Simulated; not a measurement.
# Si_F (0) in a 72-atom cell of MgF2 (P4_2/mnm), part 2 of 2

One charge state (0) of a substitutional impurity in MgF2 (P4_2/mnm), run in a cell of 72 host atoms with 1 F taken out and 1 Si put in.

Plane-wave PAW DFT, PBEsol; relaxation and single points of a defect supercell.

So far: The structure; Relaxation, PBEsol.

## Step 2: Relaxation, PBEsol (continued)

Level of this step: plane-wave PAW DFT, PBEsol; relaxation of all atoms of a defect supercell; PAW set soft_1.

The steps of the relaxation (22 of 34):

| step | energy less that of the first step (eV) | largest force component (eV/Å) |
| --- | --- | --- |
| 1 | 0.0000 | 8.1994 |
| 3 | -5.4639 | 0.6399 |
| 4 | -5.7794 | 0.3320 |
| 6 | -5.8650 | 0.3566 |
| 7 | -5.8991 | 0.0652 |
| 9 | -5.9172 | 0.0859 |
| 10 | -5.9383 | 0.1486 |
| 12 | -6.0098 | 0.2114 |
| 14 | -6.0406 | 0.1045 |
| 15 | -6.0448 | 0.0895 |
| 17 | -6.0651 | 0.2071 |
| 18 | -6.0734 | 0.0914 |
| 20 | -6.0803 | 0.0334 |
| 21 | -6.0815 | 0.0221 |
| 23 | -6.1007 | 0.1786 |
| 25 | -6.1872 | 0.2652 |
| 26 | -6.2847 | 0.2591 |
| 28 | -6.3900 | 0.2735 |
| 29 | -6.4272 | 0.2010 |
| 31 | -6.3932 | 0.6757 |
| 32 | -6.4562 | 0.1439 |
| 34 | -6.4618 | 0.0179 |

Relaxation step 31 was tried and not accepted.

The atoms that moved most (Å, from the sites as typed, ahead of the random displacement):

| atom | dx | dy | dz | length |
| --- | --- | --- | --- | --- |
| Mg25 | 0.284 | 1.317 | -0.033 | 1.348 |
| Si28 | -0.697 | 0.331 | 0.168 | 0.790 |
| F33 | -0.101 | 0.450 | 0.330 | 0.567 |
| F27 | 0.011 | 0.324 | -0.319 | 0.455 |
| F35 | 0.229 | -0.311 | -0.010 | 0.386 |
| F29 | -0.216 | 0.006 | -0.274 | 0.349 |
| F16 | 0.174 | 0.135 | 0.075 | 0.233 |
| Mg44 | 0.159 | 0.062 | -0.103 | 0.199 |

The largest force component ends at 0.0179 eV/Å, within the tolerance of 0.02 eV/Å. The energy fell by 6.46 eV, counted from the randomly displaced start.

Neighbours of Si28 at the end:

| atom | distance (Å) |
| --- | --- |
| F35 | 1.949 |
| Mg25 | 2.440 |
| Mg68 | 2.589 |
| Mg62 | 2.687 |
| F29 | 2.703 |
| F33 | 2.971 |
| F34 | 3.075 |
| F27 | 3.077 |
| F12 | 3.108 |

Among the atoms that came to bonding distance: F35–Si28 1.95 Å (from 2.82).

## Step 3: Single point

The relaxed structure is kept and the sampling changed to a 2×2×2 shifted mesh. This run also reports how far each state near the gap is spread, and the spin density at the nuclei.

The sampling is now a 2×2×2 shifted mesh.

q0_M1.point/input.yaml

```yaml
crystal:
  checkpoint: "../q0_M1.relax.run"
  host: checkpoint
basis:
  ecutwfc: 420
  xc_grid: 2
hamiltonian:
  xc: pbesol
  pseudopotentials: { kind: paw, paw: { folder: soft_1 }, xc_functional: pbe }
kpoints:
  mp_grid: { grid: [2, 2, 2], shift: [0.5, 0.5, 0.5] }
magnetization:
  spin_polarized: true
  initial_magnetization: 1
  spin_locking: { lock_magnetization: hard }
scf:
  occupations: { method: fermi_dirac, width: 0.01 }
  max_iter: 100
output:
  forces: true
  eigenvalues: true
  charged_corrections:
    epsilon: [2.03, 2.03, 2.06]
    static_epsilon: [5.73, 5.73, 4.84]
    defect_position: [0.401731, 0.598269, 0.5]
  eigenstates: { localisation: true }
  populations: true
  efg: {}
checkpoint:
  read: "../q0_M1.relax.run"
  write: "../q0_M1.point.run"
  compress: false
  write_wavefunctions: false
  write_every: 100000
```

Launch:

```sh
> dft run input.yaml --threads 4 --pin off --max-ram 15073MiB --backend cpu --events-out ev --progress --plain --runs-dir out
```

Numbers of over 12 decimals in the logs are rounded to 6 here.

What it wrote:

```text
[...]
crystal.checkpoint: the structure is that of <dir>, a `relax` run, at its step 34: its result, under pbesol at a charge of 0 e; 72 atoms read, 0 with a starting moment; crystal.structure_sha256 for this input is
[...]
Crystal: 72 atoms, lattice volume = 791.292 Å³
Basis set: ecut = 420 eV, 15483 PW (Γ), exchange–correlation on 128×128×128 points (8 copies of the dense FFT grid, shifted against one another)
Bands: 359, of which v1, the nominal top of the filled ones, is band 287 counted from 1 (286 counted from 0)
Symmetry: 1 space group operations
[...]
k-points: 4 of 8 (time reversal used)
[...]
Starting moments: Σ|m| = 1 μB on 72 of 72 sites; this step starts from the density that it was given
[...]
SCF iter   6: F=-84243.063707 eV  HF=-84243.063707 eV  |F-HF|=1.21e-9  |Δ(HF+E_count)|=  1.31e-10  Δρ=3.36e-7 (↑3.36e-7 ↓3.29e-7)  dr2=2.10e-9  dr2_m=6.31e-11  M=1.000 μB ∫|m|=1.069 μB  ethr=2.27e-12  ⟨swp⟩=3.1  Hψ=6866  notcnv=0
SCF 1 converged in 6 iterations: F = -84243.063707 eV  dr2 = 2.10e-9
[...]
SCF converged after 6 iterations
Stability checked in part: among states of this total moment the steps that led to this state did not find it unstable. No probe was made; neither looks for a lower state of another moment (fixed_total_moment; see scf.lower_state_search)
Magnetization: 1.0000 μB (287.0000 up, 286.0000 down)
Absolute magnetization: 1.0697 μB (∫|ρ↑−ρ↓|, with the PAW one-centre terms)
[...]
Per-site moments (μB) at R_I (Å): [(9.765150450314234e-5, 0.815471), (1.1863053772399778e-5, 0.807747), (0.000225129, 0.820654), [... 69 left out ...]
Free energy (F): -84243.063707 eV
[...]
Internal energy: -84243.063707 eV  (E = F + TS)
E sigma→0 (E₀):  -84243.063707 eV
Fermi energy:    8.189128 (↑ 8.310671, ↓ 8.029395) eV
[...]
--- Forces (eV/Å), atoms counted from 1 ---
  atom   1  Mg     0.00723748     0.00115374     0.00415796
  atom   2  Mg    -0.00215587     0.00261948     0.00475859
  [... 6 atoms left out ...]
  atom   9  F     -0.00448347    -0.00355459    -0.00765102
  [... 5 atoms left out ...]
  atom  15  F     -0.00386361    -0.00500888     0.00833258
  [... 9 atoms left out ...]
  atom  25  Mg     0.00828463    -0.01712683     0.00056163
  [... 2 atoms left out ...]
  atom  28  Si     0.01542492    -0.00454180    -0.00058446
  [... 6 atoms left out ...]
  atom  35  F      0.00132548    -0.00569263    -0.00629175
  [... 12 atoms left out ...]
  atom  48  F      0.00519920    -0.00247165     0.00194177
  [... 13 atoms left out ...]
  atom  62  Mg    -0.00360205     0.01159668     0.00199453
  [... 2 atoms left out ...]
  atom  65  F      0.01022125     0.00607727    -0.00601332
  [... 2 atoms left out ...]
  atom  68  Mg    -0.00859788     0.00304662     0.00683858
  [... 2 atoms left out ...]
  atom  71  F      0.00758782     0.00381528     0.00426487
  [... 1 atom left out ...]
  max |Σ_I F_I| component: 1.93e-5 eV/Å
--- PAW observables at the nuclei: V_zz in 10²¹ V/m², potentials from the cell's mean, atoms counted from 1 ---
  [... 16 lines on atoms farther from the defect left out ...]
  atom   9  F  V_zz =    -4.785863   η = 0.2681   by run symmetry: allowed
            electrostatic potential = -735.695057 V   contact ρ = 3115.003123 e/Å³   contact ρ_s (e/Å³): all electrons +0.148512, valence +0.165913
  [... 10 lines on atoms farther from the defect left out ...]
  atom  15  F  V_zz =    -4.483408   η = 0.4046   by run symmetry: allowed
[...]
atom  25  Mg V_zz =    +0.969128   η = 0.7853   by run symmetry: allowed
[...]
atom  28  Si V_zz =   -17.931627   η = 0.9563   by run symmetry: allowed
[...]
atom  35  F  V_zz =    -9.141997   η = 0.9705   by run symmetry: allowed
[...]
atom  48  F  V_zz =    -4.690145   η = 0.2183   by run symmetry: allowed
[...]
atom  62  Mg V_zz =    +0.655516   η = 0.7276   by run symmetry: allowed
[...]
atom  65  F  V_zz =    -4.896969   η = 0.3928   by run symmetry: allowed
[...]
atom  68  Mg V_zz =    -1.100444   η = 0.3205   by run symmetry: allowed
[...]
atom  71  F  V_zz =    -4.848371   η = 0.2014   by run symmetry: allowed
[...]
--- Band table (eV; the first three rows and the last of 8) ---
[...]
[... further k-points left out ...]
--- Löwdin populations: 72 sites ---
  site symbol       q [e]    m [muB]
     0     Mg      8.3455     0.0007
     1     Mg      8.3444     0.0001
  [... 6 atoms left out ...]
     8      F      7.7759     0.0046
  [... 5 atoms left out ...]
    14      F      7.7732     0.0018
  [... 9 atoms left out ...]
    24     Mg      8.4528    -0.0074
  [... 2 atoms left out ...]
    27     Si      4.7133     0.8365
  [... 6 atoms left out ...]
    34      F      7.5952     0.0121
  [... 12 atoms left out ...]
    47      F      7.7779     0.0008
  [... 13 atoms left out ...]
    61     Mg      8.3992     0.0061
  [... 2 atoms left out ...]
    64      F      7.7703    -0.0000
  [... 2 atoms left out ...]
    67     Mg      8.4162     0.0259
  [... 2 atoms left out ...]
    70      F      7.7744     0.0070
  [... 1 atom left out ...]
  spilling = 0.004432 (of n_electrons = 573.000000)
```

Run time: 2.9 min. Hardware: 4 threads of Intel Xeon Platinum 8259CL at 2.50GHz (Skylake/Cascade Lake), shared host; peak memory 5.4 GiB.

Under PBEsol at a 2×2×2 shifted mesh the largest force component on this structure is 0.02 eV/Å.

States next to the filling edge at the first k-point, on the run's own zero (eigenstates.tsv). The participation number counts the atoms that a state is spread over, of 72; bands count from 0.

| spin | band | energy (eV) | occupation | participation | largest share on | share |
| --- | --- | --- | --- | --- | --- | --- |
| down | 280 | 2.111 | 1.00 | 18.8 | F16 | 0.12 |
| down | 281 | 2.238 | 1.00 | 20.6 | F3 | 0.12 |
| down | 282 | 2.391 | 1.00 | 4.6 | F29 | 0.43 |
| down | 283 | 2.627 | 1.00 | 2.0 | F29 | 0.70 |
| down | 284 | 3.306 | 1.00 | 4.3 | Si28 | 0.42 |
| down | 285 | 7.307 | 1.00 | 3.9 | Si28 | 0.47 |
| down | 286 | 8.743 | 0.00 | 3.9 | Si28 | 0.49 |
| down | 287 | 9.322 | 0.00 | 5.4 | Si28 | 0.40 |
| down | 288 | 10.083 | 0.00 | 56.5 | Si28 | 0.07 |
| down | 289 | 11.133 | 0.00 | 53.3 | F10 | 0.05 |
| down | 290 | 11.286 | 0.00 | 53.8 | F66 | 0.04 |
| up | 281 | 2.209 | 1.00 | 21.2 | F3 | 0.09 |
| up | 282 | 2.293 | 1.00 | 13.1 | F29 | 0.18 |
| up | 283 | 2.580 | 1.00 | 2.0 | F29 | 0.70 |
| up | 284 | 2.981 | 1.00 | 4.8 | Si28 | 0.32 |
| up | 285 | 7.104 | 1.00 | 3.8 | Si28 | 0.48 |
| up | 286 | 7.619 | 1.00 | 3.2 | Si28 | 0.55 |
| up | 287 | 9.029 | 0.00 | 4.7 | Si28 | 0.43 |
| up | 288 | 10.021 | 0.00 | 65.2 | Si28 | 0.04 |
| up | 289 | 11.119 | 0.00 | 53.0 | F10 | 0.05 |
| up | 290 | 11.264 | 0.00 | 54.0 | F66 | 0.04 |
| up | 291 | 11.379 | 0.00 | 56.2 | F45 | 0.04 |

Under PBEsol at the first k-point of a 2×2×2 shifted mesh, the highest filled state is spin up, spread over 3 of 72 atoms, and the lowest empty one, 1.12 eV above it, is spin down, spread over 4 of 72 atoms.

Valence electrons by atom (Löwdin), nearest atoms first, with the excess over far atoms of the same element, which can also hold differences between inequivalent host sites (the log counts sites from 0):

| atom | distance from the centre (Å) | electrons | excess |
| --- | --- | --- | --- |
| Si28 | 0.79 | 4.713 | - |
| Mg62 | 2.04 | 8.399 | 0.054 |
| Mg68 | 2.14 | 8.416 | 0.071 |
| F35 | 2.59 | 7.595 | -0.181 |
| F48 | 2.65 | 7.778 | 0.002 |
| F65 | 2.73 | 7.770 | -0.006 |
| F71 | 2.89 | 7.774 | -0.002 |
| Mg25 | 2.95 | 8.453 | 0.108 |

The largest moments in the atoms' spheres: Si28 0.15, F29 0.03, F34 0.01, F35 0.01, Mg68 0.01, F33 0.01 μB.

Contact couplings A = (2/3) μ0 ge μB gN μN ρs / (2S h), for each element's most abundant magnetic isotope:

| atom | isotope | distance from the centre (Å) | contact spin density (e/Å³) | A (MHz) |
| --- | --- | --- | --- | --- |
| F29 | 19F | 3.15 | 0.616 | 384.3 |
| F34 | 19F | 3.13 | 0.390 | 243.3 |
| F71 | 19F | 2.89 | 0.259 | 161.2 |
| F33 | 19F | 3.39 | 0.226 | 140.9 |
| F22 | 19F | 3.04 | 0.200 | 124.5 |
| F9 | 19F | 2.99 | 0.149 | 92.6 |
| F12 | 19F | 3.43 | 0.103 | 64.2 |
| Si28 | 29Si | 0.79 | 0.296 | -39.0 |
| F66 | 19F | 3.33 | 0.0607 | 37.9 |
| Mg68 | 25Mg | 2.14 | 0.730 | -29.6 |

From the caveats of place-levels on the PBEsol run of this state at a 2×2×2 shifted mesh, each cut to its opening words:

- charge 0 (1 μB): its alignment with the host at atomic sites is doubtful: the mean over the far sites moves by -0.1183 eV from their farther parts to their nearer, more than [...]
- charge 0 (1 μB): its displacements don't fall off away from the defect: farther atoms stand 0.083 Å off the host's places

## Step 4: Results

```
charge                                                                 : 0
total moment                                                           : 1.00 μB, locked in the input
energy gained in the first finished relaxation of this state as set up : 6.46 eV, from the randomly displaced start
largest displacement from the ideal sites                              : 1.35 Å
neighbours of Si28                                                     : F 1.95, Mg 2.44, Mg 2.59, Mg 2.69, F 2.70, F 2.97 Å
move of Si28 off its site                                              : 0.79 Å
highest filled state at the first k-point                              : spin up, spread over 3 of 72 atoms
lowest empty state at the first k-point                                : 1.12 eV above it, spin down, spread over 4 of 72 atoms
largest contact hyperfine coupling                                     : 384 MHz (19F, F29)
```

What this shows: At charge 0 the cell relaxes by 6.46 eV from its start (a figure that depends in part on that start) in its first finished relaxation; after the last one (PBEsol) atoms stand up to 1.35 Å from the ideal sites; at the first k-point the highest filled state is spread over 3 of 72 atoms and the lowest empty one lies 1.12 eV above it. place-levels (PBEsol) holds charge 0 at 1 μB (lowest) and 3 μB (0.35 eV over the lowest), and puts (+1/0) at 5.60 eV and (0/−1) at 6.10 eV above the valence top, with a gap of 6.89 eV. The energy fell by 6.462 eV from the randomly displaced start; against the sites as typed, Mg25 ends farthest off, by 1.35 Å. Si28 ends 0.79 Å from where it was put, so the defect's name tells the start alone. What this leaves open: PBEsol makes the gap too small and tends to spread out bound carriers.

[Logs are printed without paths, hosts, clocks, repeated set-up lines and the standing remarks that a program may print on its own settings, such as how far it seeks lower states.]

[Hosts, paths, dates, database ids (printed as entryN), source tags and the programs' standing remarks are cut or masked in the printed files.]

[A defect's name tells the site on which it was built; relaxed atoms can leave that site.]

[For some hosts the program warned that the k-mesh of the response run may be too coarse for force constants and the static dielectric constant; such warnings are not shown here.]
